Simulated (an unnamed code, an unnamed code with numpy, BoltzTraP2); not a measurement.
# Band extrema and thermoelectric coefficients of SrGaSnH, part 3 of 3

Wanted: the gap, valleys, effective masses and constant-relaxation-time transport of SrGaSnH.

unnamed code; DFT LDA, scalar-relativistic, plane waves, PAW.

So far. Step 6 (Band mesh and path): On this path the gap is indirect, 0.48 eV, with the valence top at A and the conduction bottom at K. The least direct gap is 0.69 eV. Step 9 (Effective masses): The refined gap is 0.463 eV, 13 meV under the value on the ground-state mesh, which misses an extremum.

## 10. Transport from the interpolated bands

The bands are interpolated by star functions and summed on a fine mesh. With rigid bands and one relaxation time τ, the Seebeck coefficient is free of τ and the conductivities scale with it.

This step: DFT LDA, scalar-relativistic, plane waves, PAW (unnamed code with numpy post-processing).

Numbers from this step:

```
hole density-of-states mass at 300 K     : 0.327 m_e, all valleys
electron density-of-states mass at 300 K : 1.62 m_e, all valleys; rough where light
gap used                                 : 0.4629 eV
```

Rigid bands, constant relaxation time; rows that the mesh does not resolve are left out; y agrees with x. Transport, by row, the first 40 of 46 rows:

```csv
T (K),"doping (cm^-3, + holes)",mu - E_VBM (eV),S x (uV/K),S z (uV/K),sigma/tau x (1/(Ω m s)),sigma/tau z (1/(Ω m s)),kappa_e/tau x (W/(m K s)),kappa_e/tau z (W/(m K s)),S² sigma/tau x (W/(m K² s)),S² sigma/tau z (W/(m K² s)),"R_H, B along z (cm³/C)",Lorenz number (1e-8 V²/K²),conductivity mass (m_e),minority/majority carriers,mean S with tau ~ 1/DOS (uV/K)
300,-1.00e21,0.6869,-38.8,-47.6,1.26e20,4.82e19,8.92e14,3.40e14,1.89e11,1.09e11,-0.00296,2.37,0.282,1.40e-14,-24.7
300,-3.00e20,0.5534,-92.6,-108.4,4.33e19,1.32e19,2.59e14,8.29e13,3.72e11,1.55e11,-0.0092,2.01,0.254,7.90e-12,-76.3
300,-3.00e19,0.4533,-268,-289.3,4.66e18,1.19e18,2.35e13,6.72e12,3.34e11,9.99e10,-0.0941,1.71,0.241,3.80e-9,-233.5
300,-1.00e19,0.4219,-360.3,-382.2,1.56e18,3.94e17,7.80e12,2.21e12,2.03e11,5.76e10,-0.284,1.69,0.24,3.80e-8,-321.7
300,-3.00e18,0.3897,-463.2,-485.3,4.71e17,1.18e17,2.34e12,6.59e11,1.01e11,2.77e10,-0.949,1.68,0.24,4.40e-7,-422.9
300,-1.00e18,0.361,-557.6,-579.8,1.57e17,3.92e16,7.80e11,2.20e11,4.88e10,1.32e10,-2.85,1.68,0.239,4.00e-6,-516.8
300,-1.00e17,0.3014,-755,-777.1,1.57e16,3.92e15,8.66e10,2.42e10,8.96e9,2.37e9,-28.4,1.86,0.239,4.10e-4,-705
300,1.00e17,0.0994,553.7,544.6,1.80e16,4.74e15,1.17e11,3.21e10,5.52e9,1.41e9,67.3,2.18,0.208,4.00e-4,475.2
300,1.00e18,0.0384,358.7,350.2,1.78e17,4.66e16,1.09e12,3.01e11,2.29e10,5.71e9,6.74,2.06,0.21,3.80e-6,279.3
300,3.00e18,0.007,269.5,262.5,5.24e17,1.35e17,3.26e12,8.97e11,3.81e10,9.32e9,2.24,2.09,0.214,3.80e-7,190.1
300,3.00e19,-0.083,120.9,127,4.41e18,1.10e18,3.04e13,8.02e12,6.44e10,1.77e10,0.214,2.31,0.256,1.20e-9,52
300,1.00e20,-0.162,78.6,83.9,1.24e19,3.30e18,8.91e13,2.37e13,7.64e10,2.32e10,0.0628,2.4,0.302,1.60e-11,25.4
300,3.00e20,-0.2714,51.3,55.6,3.20e19,9.04e18,2.27e14,6.50e13,8.43e10,2.79e10,0.0219,2.37,0.347,8.00e-14,22
300,1.00e21,-0.4713,25.9,29.7,8.60e19,2.69e19,6.25e14,1.96e14,5.78e10,2.38e10,0.00645,2.43,0.425,1.00e-17,3.9
600,-1.00e21,0.6785,-74.6,-91.7,1.23e20,4.82e19,1.53e15,6.36e14,6.82e11,4.06e11,-0.00302,2.1,0.288,3.70e-8,-50.4
600,-3.00e20,0.5339,-153,-173.9,4.10e19,1.37e19,4.39e14,1.61e14,9.61e11,4.14e11,-0.0095,1.81,0.265,2.00e-6,-128.8
600,-1.00e20,0.4532,-240.8,-263.6,1.42e19,4.42e18,1.41e14,4.95e13,8.21e11,3.07e11,-0.0283,1.68,0.258,2.90e-5,-213.8
600,-3.00e19,0.3828,-341.7,-365.3,4.31e18,1.31e18,4.28e13,1.48e13,5.03e11,1.75e11,-0.0942,1.68,0.256,3.80e-4,-310.4
600,-1.00e19,0.3238,-431.7,-456,1.45e18,4.37e17,1.82e13,5.99e12,2.70e11,9.09e10,-0.278,2.12,0.254,0.0036,-379.1
600,-3.00e18,0.2625,-493.6,-522.1,4.66e17,1.40e17,1.85e13,5.37e12,1.14e11,3.80e10,-0.773,6.58,-,0.037,-276.6
600,-1.00e18,0.2164,-397.4,-440.8,2.26e17,6.61e16,3.12e13,8.86e12,3.56e10,1.28e10,-0.738,23,-,0.22,80.1
600,-1.00e17,0.1816,-122.1,-176.2,1.73e17,4.88e16,3.96e13,1.15e13,2.58e9,1.52e9,1.2,38.3,-,0.85,286.5
600,1.00e17,0.173,-36.5,-88.8,1.73e17,4.81e16,3.97e13,1.17e13,2.30e8,3.79e8,1.85,38.6,-,0.85,310.8
600,1.00e18,0.1378,245.3,217.9,2.21e17,5.92e16,3.19e13,9.75e12,1.33e10,2.81e9,3.16,24.5,-,0.22,335.7
600,3.00e18,0.0907,348.8,347.3,4.53e17,1.18e17,1.99e13,6.05e12,5.51e10,1.43e10,1.97,7.45,-,0.036,288.1
600,1.00e19,0.0257,293.6,300.1,1.38e18,3.59e17,2.25e13,6.49e12,1.19e11,3.24e10,0.659,2.75,0.272,0.0032,199.6
600,3.00e19,-0.0425,217.3,226.1,3.91e18,1.03e18,5.38e13,1.51e13,1.85e11,5.24e10,0.219,2.31,0.287,2.90e-4,124
600,1.00e20,-0.1365,146.6,155.4,1.17e19,3.19e18,1.59e14,4.49e13,2.52e11,7.71e10,0.065,2.27,0.317,1.40e-5,66.2
600,3.00e20,-0.2566,95.6,103.4,3.11e19,8.94e18,4.17e14,1.23e14,2.84e11,9.55e10,0.022,2.24,0.356,4.60e-7,39.7
600,1.00e21,-0.461,53.2,60.2,8.43e19,2.66e19,1.18e15,3.85e14,2.39e11,9.63e10,0.00666,2.35,0.433,2.60e-9,11.1
900,-1.00e21,0.6624,-105.6,-128.7,1.17e20,4.81e19,1.99e15,9.05e14,1.31e12,7.96e11,-0.00312,1.92,0.3,8.80e-6,-74.1
900,-3.00e20,0.4999,-193.4,-218.3,3.86e19,1.40e19,5.89e14,2.45e14,1.45e12,6.67e11,-0.00984,1.73,0.278,2.40e-4,-162.6
900,-1.00e20,0.3947,-281.5,-307.6,1.33e19,4.61e18,2.18e14,8.58e13,1.06e12,4.36e11,-0.0289,1.86,0.271,0.0027,-242.4
900,-3.00e19,0.2966,-357.3,-387.8,4.26e18,1.44e18,1.55e14,5.19e13,5.45e11,2.17e11,-0.0837,4.02,-,0.031,-246.7
900,-1.00e19,0.2241,-317.9,-364.4,1.97e18,6.47e17,2.36e14,7.36e13,1.99e11,8.60e10,-0.106,13.2,-,0.2,-40.5
900,-3.00e18,0.1814,-180.1,-240.6,1.48e18,4.67e17,2.98e14,9.48e13,4.80e10,2.70e10,0.0161,22.4,-,0.59,117
900,-1.00e18,0.1674,-115.4,-177.6,1.42e18,4.40e17,3.08e14,9.96e13,1.89e10,1.39e10,0.0874,24.3,-,0.83,153.9
900,-1.00e17,0.161,-84.1,-146.1,1.41e18,4.32e17,3.11e14,1.01e14,9.95e9,9.21e9,0.122,24.8,-,0.98,167.7
900,1.00e17,0.1595,-77.1,-138.9,1.40e18,4.30e17,3.11e14,1.01e14,8.34e9,8.30e9,0.13,24.8,-,0.98,170.5
900,1.00e18,0.1531,-45.2,-106,1.40e18,4.26e17,3.11e14,1.02e14,2.87e9,4.79e9,0.165,24.9,-,0.83,182
```

Mean of the diagonal. Seebeck coefficient against p-type doping:

```csv
p-type doping (cm^-3),300 K (μV/K),600 K (μV/K),900 K (μV/K)
1.0e17,551,-53.9,-97.7
1.0e18,356,236,-65.5
3.0e18,267,348,4.6
1.0e19,-,296,175
3.0e19,123,220,254
1.0e20,80.4,150,202
3.0e20,52.7,98.2,139
1.0e21,27.2,55.5,84.5
```

Density of states against energy, zero at the valence-band maximum; read off at these points:

```csv
energy (eV),density of states (states/eV/cell)
-1.50,2.36
-1.40,2.39
-1.30,2.52
-1.20,2.74
-1.10,2.80
-1.02,3.22
-1.00,3.17
-0.90,1.47
-0.80,1.15
-0.70,0.845
-0.60,0.533
-0.50,0.48
-0.40,0.307
-0.30,0.174
-0.20,0.139
-0.10,0.064
0.00,0.002
0.10,0
0.20,0
0.30,0
0.40,0
0.50,0.28
0.60,0.371
0.70,0.519
0.80,0.649
0.90,0.822
1.00,0.989
1.10,1.15
1.20,1.40
1.30,1.83
1.40,2.56
1.50,2.90
1.60,2.45
1.70,2.18
1.80,1.88
1.90,1.77
```

The hot, lightly doped rows show conduction by both carriers. Its onset is set by the gap, which a semilocal level does not get right.

Settings: bands on 18×18×12 points, 2235 star functions (5 a point), sums on 90×90×70; no shift of the gap.

The thermal density-of-states mass of electrons, 1.6 mₑ, differs from 0.98 mₑ from the curvature and the valley count: further valleys within a few kT add their states.

## 11. BoltzTraP2

A public code on the same bands checks the own sums.

This step: DFT LDA, scalar-relativistic, plane waves, PAW; rigid bands, constant relaxation time (BoltzTraP2 26.3.1).

Command:

```
> btp2 -vv -n 2 interpolate -m 3 -e -0.1 -E 0.1 boltztrap.boltztrap
> btp2 -vv -n 2 integrate interpolation.bt2 200:900:200
```

Numbers of over 12 decimals in the logs are rounded to 6 here.

The program printed:

```text
[... loader messages cut ...]
INFO    │ successfully loaded a VASP calculation
INFO    │ Fermi energy: 0.347715
INFO    │ Number of independent second-order linear response tensors: 2
INFO    │ Nvalence (before BANDANA) = 38.0
INFO    │ BANDANA output
INFO    │ 16 0.173361 0.334108 True
INFO    │ 17 0.209230 0.339161 True
INFO    │ 18 0.265852 0.339161 True
INFO    │ 19 0.356274 0.431508 True
INFO    │ 20 0.387482 0.479591 True
INFO    │ 21 0.387482 0.493136 True
INFO    │ 22 0.430708 0.520047 True
INFO    │ 23 0.432168 0.533126 True
INFO    │ Nvalence (after BANDANA chops off low and high lying bands) = 6.0
INFO    │ there are 394 irreducible k points in the input
INFO    │ 1182 irreducible k points have been requested
INFO    │ 12 unique rotations
INFO    │ 14184 total k points in the sphere
INFO    │ 1284 irreducible k points have been generated
INFO    │ the interpolation took 0.197 s
INFO    │ about to save the results to <dir>
INFO    │ saving the results took 0.0482 s
INFO    │ successfully loaded a BT2 calculation
INFO    │ Fermi energy: 0.347715
INFO    │ sucessfully loaded interpolation.bt2
INFO    │ rebuilding the bands took 0.19 s
INFO    │ computing the DOS took 0.0937 s
INFO    │ smoothing the DOS took 0.000558 s
INFO    │ Temperatures: [200. 400. 600. 800.]
INFO    │ Fermi level from DFT: 0.347715
INFO    │ Refined Fermi level: 0.347624
INFO    │ Intrinsic chemical potential for each T: [0.34762363 0.34762363 0.34762363 0.34525493]
INFO    │ Chemical potentials: [0.19669394 0.19701035 0.19732677 0.19764318 0.19795959 0.19827601
INFO    │  ...
INFO    │ computing the FD moments took 0.363 s
INFO    │ trace output file: interpolation.trace
INFO    │ conductivity/seebeck output file: interpolation.condtens
INFO    │ Hall coefficient output file: interpolation.halltens
INFO    │ JSON output file: interpolation.btj
```

Wall time 3.9 s (2 threads of Intel Xeon 6975P-C (Granite Rapids), shared host); peak memory 0.73 GiB.

Resolved: 1.6 or more steps of the interpolation mesh to the thermal or Fermi wavevector, and some 400 points in the thermal shell; interpolated between the rows of .condtens and .halltens to the stated doping; y agrees with x. Transport, by row, the first 40 of 48 rows:

```csv
T (K),"doping (cm^-3, + holes)",mu - E_VBM (eV),S x (uV/K),S z (uV/K),sigma/tau x (1/(Ω m s)),sigma/tau z (1/(Ω m s)),kappa_e/tau x (W/(m K s)),kappa_e/tau z (W/(m K s)),"R_H xyz, B along z (cm³/C)",resolved by the mesh
200,-1.00e21,0.6929,-75.2,-25.2,1.08e20,5.77e19,5.76e14,2.26e14,-0.00359,no
200,-3.00e20,0.5568,-45.4,-62.8,6.34e19,1.43e19,1.54e14,5.46e13,-0.00544,no
200,-1.00e20,0.5058,-220.9,-162.5,1.40e19,4.33e18,2.89e13,1.50e13,-0.0323,no
200,-3.00e19,0.4696,-349.8,-268.5,2.36e18,9.72e17,9.37e12,4.22e12,-0.278,no
200,-1.00e19,0.4459,-444.7,-350.1,6.65e17,3.03e17,3.16e12,1.56e12,-1.12,no
200,-1.00e18,0.404,-643.5,-535.4,6.14e16,3.02e16,3.11e11,1.69e11,-12.9,no
200,1.00e18,0.0169,444.9,231.4,8.82e16,5.32e16,1.64e11,2.90e11,12.9,no
200,1.00e19,-0.0466,156.6,128.7,2.17e18,4.31e17,4.61e12,2.12e12,0.541,no
200,3.00e19,-0.088,38.3,87.9,5.28e18,1.12e18,1.85e13,4.67e12,0.208,no
200,1.00e20,-0.1687,85.2,65.6,1.12e19,3.50e18,5.72e13,1.50e13,0.0567,no
200,3.00e20,-0.2734,45.5,22.9,3.29e19,8.60e18,1.65e14,4.66e13,0.0234,no
200,1.00e21,-0.4727,18.9,16.9,8.70e19,2.40e19,3.65e14,1.45e14,0.00568,no
400,-1.00e21,0.6867,-79.8,-59.6,1.20e20,5.09e19,1.09e15,4.19e14,-0.00313,no
400,-3.00e20,0.5486,-95.9,-128.6,4.69e19,1.34e19,2.91e14,1.12e14,-0.00806,no
400,-1.00e20,0.4843,-213.9,-218.2,1.55e19,4.39e18,6.63e13,3.12e13,-0.0259,no
400,-3.00e19,0.4325,-331.9,-323.5,4.17e18,1.25e18,1.71e13,8.65e12,-0.104,no
400,-1.00e19,0.3916,-431,-418.5,1.33e18,4.07e17,5.48e12,2.84e12,-0.335,no
400,-1.00e18,0.3109,-629.4,-614.9,1.31e17,4.03e16,7.08e11,3.29e11,-3.45,no
400,1.00e18,0.0732,432.4,395.9,1.48e17,4.17e16,1.10e12,4.75e11,7.12,no
400,1.00e19,-0.0168,226.5,229.4,1.59e18,3.82e17,1.16e13,3.76e12,0.65,no
400,3.00e19,-0.0714,142.5,164.8,4.30e18,1.06e18,4.12e13,1.02e13,0.217,no
400,1.00e20,-0.1558,115.2,110.9,1.17e19,3.29e18,1.16e14,3.11e13,0.0587,no
400,3.00e20,-0.2676,67.8,73.3,3.33e19,9.00e18,2.95e14,8.73e13,0.0232,no
400,1.00e21,-0.4685,36.5,39.3,8.26e19,2.64e19,8.27e14,2.67e14,0.00619,no
600,-1.00e21,0.6792,-87.6,-89.9,1.21e20,4.88e19,1.48e15,6.33e14,-0.00305,no
600,-3.00e20,0.5338,-143.8,-173.2,4.16e19,1.37e19,4.56e14,1.64e14,-0.00926,no
600,-1.00e20,0.4536,-241.1,-262.3,1.44e19,4.47e18,1.25e14,4.99e13,-0.0274,no
600,-3.00e19,0.383,-348.9,-365,4.26e18,1.32e18,3.57e13,1.47e13,-0.0949,no
600,-1.00e19,0.3239,-441,-455.9,1.42e18,4.39e17,1.57e13,5.96e12,-0.285,no
600,-1.00e18,0.2168,-401.1,-439.8,2.21e17,6.68e16,3.11e13,8.86e12,-0.744,no
600,1.00e18,0.1385,246.4,211.5,2.18e17,5.95e16,3.18e13,9.81e12,3.13,no
600,1.00e19,0.0263,293.9,300.1,1.38e18,3.56e17,2.23e13,6.58e12,0.653,no
600,3.00e19,-0.0421,215.1,227.1,3.91e18,1.02e18,5.62e13,1.51e13,0.216,no
600,1.00e20,-0.1367,151.7,156.1,1.17e19,3.21e18,1.60e14,4.51e13,0.0623,no
600,3.00e20,-0.2566,94.7,104.1,3.21e19,8.99e18,4.09e14,1.24e14,0.0225,no
600,1.00e21,-0.4609,54.7,59.6,8.26e19,2.65e19,1.22e15,3.89e14,0.00639,no
800,-1.00e21,0.669,-101.5,-116.8,1.19e20,4.83e19,1.79e15,8.22e14,-0.00309,no
800,-3.00e20,0.5127,-178.7,-204.9,3.94e19,1.39e19,5.61e14,2.18e14,-0.00972,no
800,-1.00e20,0.4159,-269.9,-294.8,1.36e19,4.57e18,1.80e14,7.11e13,-0.0285,no
800,-3.00e19,0.3261,-364.8,-389.4,4.17e18,1.38e18,8.24e13,2.96e13,-0.0915,no
```

## 12. What came out

| Property | Result |
| --- | --- |
| gap | 0.463 eV, indirect |
| valence-band maximum | A |
| conduction-band minimum | k = (0, 0.43, -0.17) |
| electron masses (mₑ) | 0.0842, 0.486, 0.639 |
| electron valleys | 6 |
| hole masses along [100], from the top branch down (mₑ) | 0.172, 0.0307 |
| hole masses along [001], from the top branch down (mₑ) | 0.472, 0.472 |
| Seebeck coefficient at 300 K, n-type 1e19 cm⁻³ (x, y, z) | -360, -360, -382 µV/K |

What this shows: SrGaSnH has an indirect gap of 0.46 eV at this level, from A to k = (0, 0.43, -0.17), with conductivity masses of 0.19 mₑ (from the curvature) for electrons and 0.21 mₑ (thermal average) for holes. The conduction valley is strongly anisotropic: its heaviest mass is 7.6 times its lightest. A second conduction valley lies only 0.015 eV higher, about kT at 300 K or less and within the error of the functional, so it shares the electrons and the place of the minimum is not settled. The valence top is 2-fold degenerate, so holes have several branches whose masses depend on direction. At low doping and high temperature, carriers excited across this gap cut the Seebeck coefficient and raise the Lorenz number. Between 1e17 and 1e18 cm⁻³ the Seebeck coefficient of holes falls by 195 µV/K, the (k/e) ln 10 = 198 µV/K a decade of a non-degenerate gas. The order of the valleys is fragile: by their volume potentials in LDA the K valley drops below the k = (0, 0.43, -0.17) valley at a volume change of about -0.5 %. Semilocal functionals usually give gaps that are too small, and light masses that are too light along with them. Spin–orbit coupling is left out, which can shift and split bands of the heavier elements.

[Launcher and loader lines and one remark on files are left out of these logs.]

[Logs are printed without paths, hosts, clocks, repeated set-up lines and the standing remarks that a program may print on its own settings, such as how far it seeks lower states.]

[Hosts, paths, dates, database ids (printed as entryN), source tags and the programs' standing remarks are cut or masked in the printed files.]
